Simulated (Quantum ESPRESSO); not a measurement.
# ZnSe (Stilleite): potentials for phonons, part 2 of 3

Wanted: the same phonon run on ZnSe (Stilleite) at several levels.

Quantum ESPRESSO 7.5; DFT LDA, scalar-relativistic, plane waves, JTH PAW pseudopotentials.

So far. Step 2 (A first look): A gap of 1.0 eV opens on this mesh, so the crystal is taken as an insulator; the start stands at -2.5 GPa. Step 4 (Ground state): The cell stands at 0.034 GPa, close enough for phonons. The relaxed cell has a = 5.566 Å (conventional setting).

### 5. Linear response at Γ

At q = 0 one unit cell holds all displacements; symmetry groups them into irreducible representations that are solved one by one. The response to a field gives ε∞ and the Born charges, which polar modes need.

ph.in reads:

```
phonons
 &inputph
    prefix='x',
    outdir='./tmp',
    fildyn='g.dyn',
    tr2_ph=1.0d-18,
    epsil=.true.,
 /
0.000000000000 0.000000000000 0.000000000000
```

Run with:

```bash
OMP_NUM_THREADS=1 mpirun -n 4 ph.x -nk 4 -in ph.in > ph.out
```

Log:

```text
[banners, grids, parts of the stress and lines that vanish by symmetry left out]
[banner, memory and clock lines left out]
Program PHONON v.7.5

     ./tmp/x.save/

     file Zn.upf: wavefunction(s)  0S 0P 0P 3D 0D renormalized
     file Se.upf: wavefunction(s)  0S 4P 0P renormalized

     IMPORTANT: XC functional enforced from input :
     Exchange-correlation= PW
                           (   1   4   0   0   0   0   0)
     Any further DFT definition will be discarded
     Please, verify this is what you really want

     G-vector sticks info

     Check: negative core charge=   -0.000006

     negative rho (up, down):  5.632E-04 0.000E+00
     Reading collected, re-writing distributed wavefunctions in ./tmp/

     Number and degeneracy of irreps per q-point
       N         xq(1)         xq(2)         xq(3)   N irreps
       1   0.000000000   0.000000000   0.000000000       2
        3   3

     Calculation of q =    0.0000000   0.0000000   0.0000000

     phonons

     bravais-lattice index     =            0
     lattice parameter (alat)  =       7.4377  a.u.
     unit-cell volume          =     290.9360 (a.u.)^3
     number of atoms/cell      =            2
     number of atomic types    =            2
     kinetic-energy cut-off    =      50.0000  Ry
     charge density cut-off    =     250.0000  Ry
     convergence threshold     =      1.0E-18
     beta                      =       0.7000
     number of iterations used =            4
     Exchange-correlation= PW
                           (   1   4   0   0   0   0   0)

     celldm(1)=    7.43768  celldm(2)=    0.00000  celldm(3)=    0.00000
     celldm(4)=    0.00000  celldm(5)=    0.00000  celldm(6)=    0.00000

     crystal axes: (cart. coord. in units of alat)
               a(1) = (  0.0000  0.7071  0.7071 )
               a(2) = (  0.7071  0.0000  0.7071 )
               a(3) = (  0.7071  0.7071  0.0000 )

     reciprocal axes: (cart. coord. in units 2 pi/alat)
               b(1) = ( -0.7071  0.7071  0.7071 )
               b(2) = (  0.7071 -0.7071  0.7071 )
               b(3) = (  0.7071  0.7071 -0.7071 )

     Atoms inside the unit cell:

     Cartesian axes

     site n.  atom      mass           positions (alat units)
        1  Zn     65.3800   tau(    1) = (    0.00000    0.00000    0.00000  )
        2  Se     78.9710   tau(    2) = (    0.35355    0.35355    0.35355  )

     Computing dynamical matrix for
                    q = (   0.0000000   0.0000000   0.0000000 )

     25 Sym.Ops. (with q -> -q+G )

     G cutoff =  350.3122  (  19579 G-vectors)     FFT grid: ( 40, 40, 40)
     G cutoff =  280.2497  (  13851 G-vectors)  smooth grid: ( 36, 36, 36)
     number of k points=    29
                       cart. coord. in units 2pi/alat
        k(    1) = (   0.0000000   0.0000000   0.0000000), wk =   0.0039062
        k(    2) = (   0.0883883   0.0883883  -0.0883883), wk =   0.0312500
        k(    3) = (   0.1767767   0.1767767  -0.1767767), wk =   0.0312500
        [... further k-points left out ...]

     PseudoPot. # 1 for Zn read from file:
     ./pseudo/Zn.upf
     Pseudo is Projector augmented-wave + core cor, Zval = 12.0
     Shape of augmentation charge: SINC**2
     Using radial grid of 1049 points,  6 beta functions with:
                l(1) =   0
                l(2) =   0
                l(3) =   1
                l(4) =   1
                l(5) =   2
                l(6) =   2
     Q(r) pseudized with 0 coefficients

     PseudoPot. # 2 for Se read from file:
     ./pseudo/Se.upf
     Pseudo is Projector augmented-wave + core cor, Zval =  6.0
     Shape of augmentation charge: BESSEL
     Using radial grid of 1059 points,  4 beta functions with:
                l(1) =   0
                l(2) =   0
                l(3) =   1
                l(4) =   1
     Q(r) pseudized with 0 coefficients

     Mode symmetry, T_d (-43m)  point group:

     Electric field:
     Dielectric constant
     Born effective charges as d Force / d E

     Atomic displacements:
     There are    2 irreducible representations

     Representation     1      3 modes -  To be done

     Representation     2      3 modes -  To be done

     Alpha used in Ewald sum =   2.5000

     negative rho (up, down):  5.632E-04 0.000E+00

     Electric Fields Calculation

      iter #   1   av.it.:   8.0
      thresh= 1.000E-02 alpha_mix =  0.700 |ddv_scf|^2 =  2.007E-07

      iter #   2   av.it.:  13.5
      thresh= 4.480E-05 alpha_mix =  0.700 |ddv_scf|^2 =  1.229E-08

      iter #   3   av.it.:  13.5
      thresh= 1.108E-05 alpha_mix =  0.700 |ddv_scf|^2 =  1.244E-10

      iter #   4   av.it.:  14.0
      thresh= 1.115E-06 alpha_mix =  0.700 |ddv_scf|^2 =  1.724E-12

      iter #   5   av.it.:  13.9
      thresh= 1.313E-07 alpha_mix =  0.700 |ddv_scf|^2 =  8.400E-14

      iter #   6   av.it.:  13.4
      thresh= 2.898E-08 alpha_mix =  0.700 |ddv_scf|^2 =  1.468E-16

      iter #   7   av.it.:  14.9
      thresh= 1.212E-09 alpha_mix =  0.700 |ddv_scf|^2 =  8.152E-18

      iter #   8   av.it.:  15.1
      thresh= 2.855E-10 alpha_mix =  0.700 |ddv_scf|^2 =  2.314E-20

     End of electric fields calculation

          Dielectric constant in cartesian axis

          (       8.143685077      -0.000000000       0.000000000 )
          (      -0.000000000       8.143685077       0.000000000 )
          (       0.000000000       0.000000000       8.143685077 )

          Effective charges (d Force / dE) in cartesian axis without acoustic sum rule applied (asr)

           atom    1  Zn    Mean Z*:        1.98690
      Ex  (        1.98690        0.00000        0.00000 )
      Ey  (        0.00000        1.98690        0.00000 )
      Ez  (        0.00000        0.00000        1.98690 )
           atom    2  Se    Mean Z*:       -2.03503
      Ex  (       -2.03503       -0.00000       -0.00000 )
      Ey  (       -0.00000       -2.03503        0.00000 )
      Ez  (       -0.00000        0.00000       -2.03503 )

          Effective charges Sum: Mean:       -0.04813
             -0.04813       -0.00000        0.00000
             -0.00000       -0.04813        0.00000
              0.00000        0.00000       -0.04813

          Effective charges (d Force / dE) in cartesian axis with asr applied:
           atom    1  Zn    Mean Z*:        2.01097
      E*x (        2.01097        0.00000        0.00000 )
      E*y (        0.00000        2.01097       -0.00000 )
      E*z (        0.00000       -0.00000        2.01097 )
           atom    2  Se    Mean Z*:       -2.01097
      E*x (       -2.01097       -0.00000       -0.00000 )
      E*y (       -0.00000       -2.01097        0.00000 )
      E*z (       -0.00000        0.00000       -2.01097 )

     Representation #   1 modes #   1   2   3

     Self-consistent Calculation

      iter #   1   av.it.:   7.3
      thresh= 1.000E-02 alpha_mix =  0.700 |ddv_scf|^2 =  7.271E-08

      iter #   2   av.it.:  14.0
      thresh= 2.696E-05 alpha_mix =  0.700 |ddv_scf|^2 =  3.206E-09

      iter #   3   av.it.:  13.9
      thresh= 5.663E-06 alpha_mix =  0.700 |ddv_scf|^2 =  1.368E-10

      iter #   4   av.it.:  14.0
      thresh= 1.170E-06 alpha_mix =  0.700 |ddv_scf|^2 =  7.755E-13

      iter #   5   av.it.:  14.4
      thresh= 8.806E-08 alpha_mix =  0.700 |ddv_scf|^2 =  1.806E-14

      iter #   6   av.it.:  14.6
      thresh= 1.344E-08 alpha_mix =  0.700 |ddv_scf|^2 =  3.125E-16

[...]
End of self-consistent calculation

     Convergence has been achieved

     Representation #   2 modes #   4   5   6

     Self-consistent Calculation

[...]
iter #   2   av.it.:  14.3
      thresh= 1.395E-04 alpha_mix =  0.700 |ddv_scf|^2 =  2.651E-08

      iter #   3   av.it.:  14.1
      thresh= 1.628E-05 alpha_mix =  0.700 |ddv_scf|^2 =  6.707E-10

      iter #   4   av.it.:  14.2
      thresh= 2.590E-06 alpha_mix =  0.700 |ddv_scf|^2 =  3.415E-11

      iter #   5   av.it.:  14.3
      thresh= 5.843E-07 alpha_mix =  0.700 |ddv_scf|^2 =  2.732E-13

      iter #   6   av.it.:  14.9
      thresh= 5.227E-08 alpha_mix =  0.700 |ddv_scf|^2 =  2.461E-15

      iter #   7   av.it.:  14.3
      thresh= 4.960E-09 alpha_mix =  0.700 |ddv_scf|^2 =  1.202E-16

      iter #   8   av.it.:  14.4
      thresh= 1.096E-09 alpha_mix =  0.700 |ddv_scf|^2 =  5.230E-19

     End of self-consistent calculation

     Convergence has been achieved

     Number of q in the star =    1
     List of q in the star:
          1   0.000000000   0.000000000   0.000000000

          Dielectric constant in cartesian axis

          (       8.143685077      -0.000000000       0.000000000 )
          (      -0.000000000       8.143685077       0.000000000 )
          (       0.000000000       0.000000000       8.143685077 )

          Effective charges (d Force / dE) in cartesian axis without acoustic sum rule applied (asr)

           atom    1  Zn    Mean Z*:        1.98690
      Ex  (        1.98690        0.00000        0.00000 )
      Ey  (        0.00000        1.98690        0.00000 )
      Ez  (        0.00000        0.00000        1.98690 )
           atom    2  Se    Mean Z*:       -2.03503
      Ex  (       -2.03503       -0.00000       -0.00000 )
      Ey  (       -0.00000       -2.03503        0.00000 )
      Ez  (       -0.00000        0.00000       -2.03503 )

          Effective charges Sum: Mean:       -0.04813
             -0.04813       -0.00000        0.00000
             -0.00000       -0.04813        0.00000
              0.00000        0.00000       -0.04813

          Effective charges (d Force / dE) in cartesian axis with asr applied:
           atom    1  Zn    Mean Z*:        2.01097
      E*x (        2.01097        0.00000        0.00000 )
      E*y (        0.00000        2.01097       -0.00000 )
      E*z (        0.00000       -0.00000        2.01097 )
           atom    2  Se    Mean Z*:       -2.01097
      E*x (       -2.01097       -0.00000       -0.00000 )
      E*y (       -0.00000       -2.01097        0.00000 )
      E*z (       -0.00000        0.00000       -2.01097 )

     Diagonalizing the dynamical matrix

     q = (    0.000000000   0.000000000   0.000000000 )

 **************************************************************************
     freq (    1) =       0.104145 [THz] =       3.473914 [cm-1]
     freq (    2) =       0.104145 [THz] =       3.473914 [cm-1]
     freq (    3) =       0.104145 [THz] =       3.473914 [cm-1]
     freq (    4) =       6.571355 [THz] =     219.196805 [cm-1]
     freq (    5) =       6.571355 [THz] =     219.196805 [cm-1]
     freq (    6) =       6.571355 [THz] =     219.196805 [cm-1]
 **************************************************************************

     Mode symmetry, T_d (-43m)  point group:

     freq (   1-   3) =          3.5  [cm-1]   --> T_2  G_15 P_4   I+R
     freq (   4-   6) =        219.2  [cm-1]   --> T_2  G_15 P_4   I+R
```

Elapsed: 98 s, on 4 MPI ranks of Arm Neoverse V1, shared host.

Numbers from this step:

| Item | Value |
| --- | --- |
| miss of the charge sum rule | 0.04813 e |
| largest acoustic frequency at the zone centre before the sum rule | 3.47 cm⁻¹ |
| highest optical zone-centre mode (no LO-TO term) | 219.2 cm⁻¹ |
| lowest optical zone-centre mode | 219.2 cm⁻¹ |
| mean high-frequency dielectric constant | 8.144 |
| largest Born charge in size (third of the trace) | 2.035 e |

Born charge (rows field, columns displacement), before the sum rule (e), principal values of the symmetric part by kind of site:

| atom | atoms with these values | low | middle | high | mean |
| --- | --- | --- | --- | --- | --- |
| Zn1 | 1 | 1.99 | 1.99 | 1.99 | 1.99 |
| Se2 | 1 | -2.04 | -2.04 | -2.04 | -2.04 |

In full for Zn1:

```
1.99 0.00 0.00
0.00 1.99 0.00
0.00 0.00 1.99
```

High-frequency dielectric tensor:

```
8.14 0.00 0.00
0.00 8.14 0.00
0.00 0.00 8.14
```

The acoustic modes at Γ come out as far as 3.5 cm⁻¹ from zero, where they should vanish, a small numerical error; the Born charges miss their sum rule by 0.048 e, which is fair.

### 6. Zone-centre analysis

A rigid shift of the crystal must cost nothing, but grids and finite bases break this; the acoustic sum rule is imposed before the matrix is diagonalised again. With Born charges the intensities follow, and the static dielectric tensor.

dynmat.in reads:

```
 &input
    fildyn='g.dyn',
    asr='simple',
    fileig='dynmat.eig',
    lperm=.true.,
 /
```

Run with:

```bash
dynmat.x -in dynmat.in > dynmat.out
```

Log:

```text
[banner, memory and clock lines left out]
Program DYNMAT v.7.5

     Reading Dynamical Matrix from file g.dyn
     ...Force constants read
     ...epsilon and Z* read
     A direction for q was not specified:TO-LO splitting will be absent

     Polarizability (A^3 units)
     multiply by 0.295751 for Clausius-Mossotti correction
        24.508305   -0.000000    0.000000
        -0.000000   24.508305    0.000000
         0.000000    0.000000   24.508305

     IR activities are in (D/A)^2/amu units

# mode   [cm-1]    [THz]      IR
    1     -0.00   -0.0000    0.0000
    2      0.00    0.0000    0.0000
    3      0.00    0.0000    0.0000
    4    219.16    6.5704    2.6085
    5    219.16    6.5704    2.6085
    6    219.16    6.5704    2.6085

Electronic dielectric permittivity tensor (relative, adimensional)
         8.143685   -0.000000    0.000000
        -0.000000    8.143685    0.000000
         0.000000    0.000000    8.143685

 ... with zone-center polar mode contributions
        10.830271    0.000000    0.000000
         0.000000   10.830271    0.000000
         0.000000    0.000000   10.830271
```

Wall time 0.45 s (1 thread).

Numbers from this step:

- mean static dielectric constant: 10.83

Unit eigenvectors of the mass-weighted matrix after the sum rule; no LO-TO term. The modes at Γ (shares of kinetic energy by element, %):

| mode | frequency (cm⁻¹) | symmetry | Zn % | Se % |
| --- | --- | --- | --- | --- |
| 1 | 0.0 | acoustic | 45 | 55 |
| 2 | 0.0 | acoustic | 45 | 55 |
| 3 | 0.0 | acoustic | 45 | 55 |
| 4 | 219.2 | T2 | 55 | 45 |
| 5 | 219.2 | T2 | 55 | 45 |
| 6 | 219.2 | T2 | 55 | 45 |

Displacements in mode 5 (219.2 cm⁻¹), the largest set to 1:
```
Zn1  0.00  0.00  1.00
Se2  0.00  0.00 -0.83
```

Degenerate modes summed, no LO-TO term. Lines of the infrared spectrum (strongest = 100):

| position (cm⁻¹) | lines merged | label | IR intensity, relative |
| --- | --- | --- | --- |
| 219 | 3 | T2 | 100 |

Static dielectric tensor (ions relaxed, fixed cell):

```
10.83  0.00  0.00
 0.00 10.83  0.00
 0.00  0.00 10.83
```

The rule moves no optical mode by more than 0.1 cm⁻¹.

### 7. Modes along a direction of q (1 0 0)

A longitudinal polar mode sets up a macroscopic field that stiffens it; the term hangs on the direction from which q goes to zero.

dynmat.in reads:

```
 &input
    fildyn='g.dyn',
    asr='simple',
    fileig='dynmat.eig',
    q(1)=1.0,
    q(2)=0.0,
    q(3)=0.0,
 /
```

Run with:

```bash
dynmat.x -in dynmat.in > dynmat.out
```

Log:

```text
[banner, memory and clock lines left out]
Program DYNMAT v.7.5

     Reading Dynamical Matrix from file g.dyn
     ...Force constants read
     ...epsilon and Z* read

     Polarizability (A^3 units)
     multiply by 0.295751 for Clausius-Mossotti correction
        24.508305   -0.000000    0.000000
        -0.000000   24.508305    0.000000
         0.000000    0.000000   24.508305

     IR activities are in (D/A)^2/amu units

# mode   [cm-1]    [THz]      IR
    1      0.00    0.0000    0.0000
    2      0.00    0.0000    0.0000
    3      0.00    0.0000    0.0000
    4    219.16    6.5704    2.6085
    5    219.16    6.5704    2.6085
    6    252.74    7.5770    2.6085
```

Wall time 0.45 s (1 thread).

Read from the output:

| Item | Value |
| --- | --- |
| highest mode moved by the LO-TO term | 252.7 cm⁻¹ |

Zone-centre frequencies as printed; negative means imaginary. Modes:

| mode | frequency (cm⁻¹) |
| --- | --- |
| 1 | 0 |
| 2 | 0 |
| 3 | 0 |
| 4 | 219.2 |
| 5 | 219.2 |
| 6 | 252.7 |

The field moves one mode, from 219 to 253 cm⁻¹; the others stay.

### 8. Relaxing the cell and atoms, LDA, GBRV ultrasoft

Each level has its own equilibrium cell, and frequencies belong to that cell.

The potential files change with the level, under the same file names as before.

This step: DFT LDA, scalar-relativistic, plane waves, GBRV ultrasoft pseudopotentials (Quantum ESPRESSO 7.5).

relax.in reads:

```
 &control
    calculation='vc-relax',
    prefix='x',
    outdir='./tmp',
    pseudo_dir='./pseudo',
    tprnfor=.true.,
    tstress=.true.,
    forc_conv_thr=2.0d-05,
    etot_conv_thr=1.0d-07,
    nstep=40,
 /
 &system
    ibrav=0,
    nat=2,
    ntyp=2,
    ecutwfc=54,
    ecutrho=324.0,
    occupations='fixed',
    nbnd=15,
 /
 &electrons
    conv_thr=1.0d-11,
    mixing_beta=0.7,
    electron_maxstep=100,
 /
 &ions
 /
 &cell
    press_conv_thr=0.2,
 /
ATOMIC_SPECIES
 Zn     65.3800  Zn.upf
 Se     78.9710  Se.upf
CELL_PARAMETERS angstrom
     0.000000000    2.783066701    2.783066701
     2.783066701    0.000000000    2.783066701
     2.783066701    2.783066701    0.000000000
ATOMIC_POSITIONS crystal
 Zn     0.000000000   0.000000000   0.000000000
 Se     0.250000000   0.250000000   0.250000000
K_POINTS automatic
 8 8 8 0 0 0
```

Run with:

```bash
OMP_NUM_THREADS=1 mpirun -n 4 pw.x -nk 4 -in relax.in > relax.out
```

Log:

```text
[banners, grids, parts of the stress and lines that vanish by symmetry left out]
[banner, memory and clock lines left out]
Program PWSCF v.7.5

[...]
kinetic-energy cutoff     =      54.0000  Ry
     charge density cutoff     =     324.0000  Ry
     scf convergence threshold =      1.0E-11
[...]
energy convergence thresh.=      1.0E-07
     force convergence thresh. =      2.0E-05
     press convergence thresh. =      2.0E-01
     Exchange-correlation= SLA  PZ   NOGX NOGC
                           (   1   1   0   0   0   0   0)
[...]
24 Sym. Ops. (no inversion) found
[...]
number of k points=    29
[...]
End of self-consistent calculation
[...]
highest occupied, lowest unoccupied level (ev):     6.7739    8.0188
!    total energy              =    -504.52772963 Ry
[...]
convergence has been achieved in  10 iterations
[...]
kinetic-energy cutoff     =      54.0000  Ry
     charge density cutoff     =     324.0000  Ry
     scf convergence threshold =      1.0E-13
[...]
press convergence thresh. =      2.0E-01
     Exchange-correlation= SLA  PZ   NOGX NOGC
                           (   1   1   0   0   0   0   0)
[...]
24 Sym. Ops. (no inversion) found
[...]
number of k points=    29
[...]
End of self-consistent calculation
[...]
highest occupied, lowest unoccupied level (ev):     6.7536    7.9925
!    total energy              =    -504.52773289 Ry
[...]
convergence has been achieved in  11 iterations
[...]
atom    1 type  1   force =     0.00000000   -0.00000000   -0.00000000
     atom    2 type  2   force =    -0.00000000    0.00000000   -0.00000000
     Total force =     0.000000     Total SCF correction =     0.000000
[...]
total   stress  (Ry/bohr**3)                   (kbar)     P=        0.02
[...]
XML data file, charge density, pseudopotentials, collected wavefunctions
```

Run time: 27 s. Hardware: 4 MPI ranks; 1.8 min of CPU time.

Little changed from the start: no atom moved by 0.005 Å and no cell edge by 0.1 %.

Read from the output:

```yaml
volume_per_atom: 21.59 Å³
pressure: 0.002 GPa
gap_on_the_k_mesh: 1.239 eV
```

### 9. Self-consistent run for the response, LDA, GBRV ultrasoft

scf.in reads:

```
 &control
    calculation='scf',
    prefix='x',
    outdir='./tmp',
    pseudo_dir='./pseudo',
    tprnfor=.true.,
    tstress=.true.,
 /
 &system
    ibrav=0,
    nat=2,
    ntyp=2,
    ecutwfc=45.0,
    ecutrho=270.0,
    occupations='fixed',
    nbnd=15,
 /
 &electrons
    conv_thr=1.0d-12,
    mixing_beta=0.7,
    electron_maxstep=100,
 /
ATOMIC_SPECIES
 Zn     65.3800  Zn.upf
 Se     78.9710  Se.upf
CELL_PARAMETERS angstrom
     0.000000000    2.784399078    2.784399078
     2.784399078    0.000000000    2.784399078
     2.784399078    2.784399078    0.000000000
ATOMIC_POSITIONS crystal
 Zn     0.000000000   0.000000000   0.000000000
 Se     0.250000000   0.250000000   0.250000000
K_POINTS automatic
 8 8 8 0 0 0
```

Run with:

```bash
OMP_NUM_THREADS=1 mpirun -n 4 pw.x -nk 4 -in scf.in > scf.out
```

Log:

```text
[banners, grids, parts of the stress and lines that vanish by symmetry left out]
[banner, memory and clock lines left out]
Program PWSCF v.7.5

[...]
kinetic-energy cutoff     =      45.0000  Ry
     charge density cutoff     =     270.0000  Ry
     scf convergence threshold =      1.0E-12
[...]
Exchange-correlation= SLA  PZ   NOGX NOGC
                           (   1   1   0   0   0   0   0)
[...]
24 Sym. Ops. (no inversion) found
[...]
number of k points=    29
[...]
End of self-consistent calculation
[...]
highest occupied, lowest unoccupied level (ev):     6.7541    7.9924
!    total energy              =    -504.52623203 Ry
[...]
convergence has been achieved in  11 iterations
[...]
atom    1 type  1   force =    -0.00000000    0.00000000   -0.00000000
     atom    2 type  2   force =    -0.00000000   -0.00000000    0.00000000
     Total force =     0.000000     Total SCF correction =     0.000000
[...]
total   stress  (Ry/bohr**3)                   (kbar)     P=       -1.69
[...]
XML data file, charge density, pseudopotentials, collected wavefunctions
```

Wall time 5.7 s (4 MPI ranks).

Read from the output:

```yaml
pressure: -0.1690 GPa
gap_on_the_k_mesh: 1.238 eV
```

[end of part 2 of 3]

[Host names and launcher messages were left out of these logs when they were recorded.]

[Logs are printed without paths, hosts, clocks, repeated set-up lines and the standing remarks that a program may print on its own settings, such as how far it seeks lower states.]

[Hosts, paths, dates, database ids (printed as entryN), source tags and the programs' standing remarks are cut or masked in the printed files.]
